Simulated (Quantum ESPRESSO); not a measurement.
# Collinear magnetic orders of CrSBr with Quantum ESPRESSO, part 3 of 3

Wanted: the moments of CrSBr and the energy of each order that was tried.

Quantum ESPRESSO 7.5; PBE with U = 3.5 eV on Cr d (ortho-atomic projectors); plane waves with GBRV 1.5 PBE potentials, no spin-orbit coupling.

So far, absolute magnetization (μB): step 2 (start 1: ferro ++) 7.45; step 3 (run 2, typed as antiferro +−) 7.12.

### Step 6. Start 5: antiferro q=(1/2,1/2,0) +−+−

The cell is doubled to 12 atoms to hold this order.

File pw.in:

```
&CONTROL
  calculation = 'scf'
  prefix = 'pwscf'
  outdir = './tmp'
  pseudo_dir = './pseudo'
  disk_io = 'nowf'
/
&SYSTEM
  ibrav = 0
  celldm(1) = 8
  nat = 12
  ntyp = 4
  ecutwfc = 40
  ecutrho = 280
  nbnd = 70
  occupations = 'smearing'
  smearing = 'fd'
  degauss = 0.00367493
  nspin = 2
  starting_magnetization(1) = 0.2143
  starting_magnetization(2) = -0.2143
  starting_magnetization(3) = 0
  starting_magnetization(4) = 0
/
&ELECTRONS
  conv_thr = 2.4d-08
  electron_maxstep = 150
  mixing_beta = 0.3
/
ATOMIC_SPECIES
Cr1    51.9961 cr_pbe_v1.5.uspp.F.UPF
Cr2    51.9961 cr_pbe_v1.5.uspp.F.UPF
S      32.0600 s_pbe_v1.4.uspp.F.UPF
Br     79.9040 br_pbe_v1.4.uspp.F.UPF
CELL_PARAMETERS alat
   1.6726231152124    0.0000000000000    0.0000000000000
   0.8363115576062    1.1233174237334    0.0000000000000
   0.0000000000000    0.0000000000000    1.9828051400013
ATOMIC_POSITIONS crystal
Cr1     0.2500000000    0.0000000000    0.8787434000
Cr2     0.7500000000    0.0000000000    0.8787434000
Cr1     0.7500000000    0.5000000000    0.1212566000
Cr2     0.2500000000    0.5000000000    0.1212566000
S       0.0000000000    0.5000000000    0.9295014300
S       0.5000000000    0.5000000000    0.9295014300
S       0.0000000000    0.0000000000    0.0704985700
S       0.5000000000    0.0000000000    0.0704985700
Br      0.0000000000    0.0000000000    0.6659578600
Br      0.5000000000    0.0000000000    0.6659578600
Br      0.0000000000    0.5000000000    0.3340421400
Br      0.5000000000    0.5000000000    0.3340421400
K_POINTS automatic
3 6 6 0 0 0
HUBBARD {ortho-atomic}
U Cr1-3d 3.5000
U Cr2-3d 3.5000
```

Command:

```console
> OMP_NUM_THREADS=1 mpirun -n 4 pw.x -nk 4 -in pw.in > pw.out
```

The log of the run:

```text
     [... lines left out ...]
Program PWSCF v.7.5 starts
     [... lines left out ...]
     number of atoms/cell      =           12
     [... lines left out ...]
     number of electrons       =       108.00
     number of Kohn-Sham states=           70
     kinetic-energy cutoff     =      40.0000  Ry
     charge density cutoff     =     280.0000  Ry
     scf convergence threshold =      2.4E-08
     [... lines left out ...]
      4 Sym. Ops., with inversion, found ( 3 have fractional translation)
     [... lines left out ...]
     number of k points=    40  Fermi-Dirac smearing, width (Ry)=  0.0037
     [... lines left out ...]
     iteration # 15     ecut=    40.00 Ry     beta= 0.30
     [... lines left out ...]
     Magnetic moment per site  (integrated on atomic sphere of radius R)
     atom   1 (R=0.233)  charge= 11.8170  magn=  2.9106
     atom   2 (R=0.233)  charge= 11.8169  magn= -2.9106
     atom   3 (R=0.233)  charge= 11.8170  magn=  2.9106
     atom   4 (R=0.233)  charge= 11.8169  magn= -2.9106
     atom   5 (R=0.233)  charge=  4.1371  magn= -0.0000
     atom   6 (R=0.233)  charge=  4.1371  magn= -0.0000
     atom   7 (R=0.233)  charge=  4.1371  magn= -0.0000
     atom   8 (R=0.233)  charge=  4.1371  magn= -0.0000
     atom   9 (R=0.245)  charge=  4.7699  magn= -0.0000
     atom  10 (R=0.245)  charge=  4.7699  magn= -0.0000
     atom  11 (R=0.245)  charge=  4.7699  magn= -0.0000
     atom  12 (R=0.245)  charge=  4.7699  magn= -0.0000
     [... lines left out ...]
     Tr[ns(  1)] (up, down, total) =   3.82319  0.52744  4.35064
     [... lines left out ...]
     Tr[ns(  2)] (up, down, total) =   0.52744  3.82319  4.35063
     [... lines left out ...]
     Tr[ns(  3)] (up, down, total) =   3.82319  0.52744  4.35064
     [... lines left out ...]
     Tr[ns(  4)] (up, down, total) =   0.52744  3.82319  4.35063
     [... lines left out ...]
     the Fermi energy is     5.6860 ev
!    total energy              =    -985.87144068 Ry
     estimated scf accuracy    <          8.3E-09 Ry
     smearing contrib. (-TS)   =      -0.00000001 Ry
     [... lines left out ...]
     total magnetization       =     0.00 Bohr mag/cell
     absolute magnetization    =    14.26 Bohr mag/cell
     convergence has been achieved in  15 iterations
```

Elapsed: 4.7 min, on 4 MPI ranks of Intel Xeon 6975P-C (Granite Rapids), shared host; peak memory 2.1 GiB.

Numbers from this step:

```yaml
smearing_term_ts: 1.83e-7 eV
magnetization: 0 μB
absolute_magnetization: 14.26 μB
final_state: antiferromagnetic
largest_moment: 2.911 μB
```

### Step 7. Run 6, typed as no spin polarisation

File pw.in:

```
&CONTROL
  calculation = 'scf'
  prefix = 'pwscf'
  outdir = './tmp'
  pseudo_dir = './pseudo'
  disk_io = 'nowf'
/
&SYSTEM
  ibrav = 0
  celldm(1) = 8
  nat = 6
  ntyp = 3
  ecutwfc = 40
  ecutrho = 280
  nbnd = 37
  occupations = 'smearing'
  smearing = 'fd'
  degauss = 0.00367493
/
&ELECTRONS
  conv_thr = 1.2d-08
  electron_maxstep = 150
  mixing_beta = 0.3
/
ATOMIC_SPECIES
Cr     51.9961 cr_pbe_v1.5.uspp.F.UPF
S      32.0600 s_pbe_v1.4.uspp.F.UPF
Br     79.9040 br_pbe_v1.4.uspp.F.UPF
CELL_PARAMETERS alat
   0.8363115576062    0.0000000000000    0.0000000000000
   0.0000000000000    1.1233174237334    0.0000000000000
   0.0000000000000    0.0000000000000    1.9828051400013
ATOMIC_POSITIONS crystal
Cr      0.5000000000    0.0000000000    0.8787434000
Cr      0.0000000000    0.5000000000    0.1212566000
S       0.5000000000    0.5000000000    0.9295014300
S       0.0000000000    0.0000000000    0.0704985700
Br      0.0000000000    0.0000000000    0.6659578600
Br      0.5000000000    0.5000000000    0.3340421400
K_POINTS automatic
6 6 6 0 0 0
HUBBARD {ortho-atomic}
U Cr-3d 3.5000
```

The log of the run:

```text
     [... lines left out ...]
Program PWSCF v.7.5 starts
     [... lines left out ...]
     number of atoms/cell      =            6
     [... lines left out ...]
     number of electrons       =        54.00
     number of Kohn-Sham states=           37
     kinetic-energy cutoff     =      40.0000  Ry
     charge density cutoff     =     280.0000  Ry
     scf convergence threshold =      1.2E-08
     [... lines left out ...]
      8 Sym. Ops., with inversion, found ( 4 have fractional translation)
     [... lines left out ...]
     number of k points=    64  Fermi-Dirac smearing, width (Ry)=  0.0037
     [... lines left out ...]
     iteration # 18     ecut=    40.00 Ry     beta= 0.30
     [... lines left out ...]
     Tr[ns(  1)] =   4.52799
     [... lines left out ...]
     Tr[ns(  2)] =   4.52799
     [... lines left out ...]
     the Fermi energy is     5.7565 ev
!    total energy              =    -492.39596750 Ry
     estimated scf accuracy    <          5.0E-09 Ry
     smearing contrib. (-TS)   =      -0.01069923 Ry
     [... lines left out ...]
     convergence has been achieved in  18 iterations
```

Wall time 50 s (4 MPI ranks); peak memory 0.79 GiB.

Read from the output:

```yaml
smearing_term_ts: 0.1456 eV
final_state: non-magnetic (no spin polarisation)
```

### Step 8. An input with a fault

One input was spoiled on purpose, to see how the program answers.

Edit pw.in of step 7 so:

```diff
@@ -9,3 +9,2 @@
   ibrav = 0
-  celldm(1) = 8
   nat = 6
@@ -14,3 +13,3 @@
   ecutrho = 280
-  nbnd = 37
+  nbnd = 40
   occupations = 'smearing'
@@ -18,2 +17,7 @@
   degauss = 0.00367493
+  nspin = 2
+  noncolin = .true.
+  starting_magnetization(1) = 0.2143
+  starting_magnetization(2) = 0
+  starting_magnetization(3) = 0
 /
@@ -21,3 +25,3 @@
   conv_thr = 1.2d-08
-  electron_maxstep = 150
+  electron_maxstep = 50
   mixing_beta = 0.3
@@ -28,6 +32,6 @@
 Br     79.9040 br_pbe_v1.4.uspp.F.UPF
-CELL_PARAMETERS alat
-   0.8363115576062    0.0000000000000    0.0000000000000
-   0.0000000000000    1.1233174237334    0.0000000000000
-   0.0000000000000    0.0000000000000    1.9828051400013
+CELL_PARAMETERS angstrom
+   3.5404561400    0.0000000000    0.0000000000
+   0.0000000000    4.7554718500    0.0000000000
+   0.0000000000    0.0000000000    8.3940423500
 ATOMIC_POSITIONS crystal
```

The log of the run:

```text
     [... lines left out ...]
Program PWSCF v.7.5 starts
     Error in routine iosys (1):
     noncolin .and. nspin==2 are conflicting flags
 %%%%%%%%%%%%%%%%%%%%%%%%%%%%%%%%%%%%%%%%%%%%%%%%%%%%%%%%%%%%%%%%%%%%%%%%%%%%%%
     stopping ...
```

It took 0.64 s on 4 MPI ranks; peak memory 0.06 GiB.

The program refused the input before any cycle.

The program's message: “iosys (1): noncolin .and. nspin==2 are conflicting flags”

The fault put into the input: nspin and noncolin together.

### Step 9. The states side by side

An order is kept where moments of 0.15 μB or more survive with the typed signs; meshes match where a doubled cell samples the same k points as the first cell.

Orders:

```tsv
start	final state	typed order kept	energy over the lowest (meV a seeded atom)	largest site moment (μB)	net moment (μB a cell of the first run)	mesh matched	CPU time (s)
ferro ++	ferromagnetic	yes	0	2.952	6	yes	371.8
antiferro +-	antiferromagnetic	yes	58.28	2.904	0	yes	341.1
antiferro q=(0,1/2,0) +-+-	antiferromagnetic	yes	35.46	2.947	0	yes	897.5
antiferro q=(1/2,0,0) +-+-	antiferromagnetic	yes	56.31	2.894	0	yes	1020
antiferro q=(1/2,1/2,0) +-+-	antiferromagnetic	yes	62.66	2.911	0	yes	1133
no spin polarisation	non-magnetic	-	3735	0	0	yes	200.2
```

### Step 10. Occupations of the corrected shells in the lowest state

Occupations of the Hubbard shells:

```tsv
block	type	shell	spin	electrons	occupation numbers
1	Cr	3d	up	3.846	0.431 0.476 0.976 0.981 0.981
1	Cr	3d	down	0.5114	0.039 0.040 0.040 0.191 0.200
2	Cr	3d	up	3.846	0.431 0.476 0.976 0.981 0.981
2	Cr	3d	down	0.5114	0.039 0.040 0.040 0.191 0.200
```

### Step 11. What came out

| Property | Result |
| --- | --- |
| lowest state found | ferromagnetic (from ferro ++) |
| largest site moment | 2.95 μB |
| next state with moments | antiferromagnetic, 35.5 meV a seeded atom higher |
| state without moments (under the same U) | 3735 meV a seeded atom higher |

In words: Under a U the spinless run pays the Hubbard penalty of a partly filled shell, so its energy overstates what forming the moments gains. Only these 6 starts were compared; other wavevectors, canted and longer-period orders were not.

[Logs and program files are shortened in this print: banners, set-up blocks, solver, clock and traceback lines can be left out without a mark of their own.]

[Logs are printed without paths, hosts, clocks, repeated set-up lines and the standing remarks that a program may print on its own settings, such as how far it seeks lower states.]

[Hosts, paths, dates, database ids (printed as entryN), source tags and the programs' standing remarks are cut or masked in the printed files.]

[Where a cell is said to come from a database of computed structures, the database is the Materials Project.]
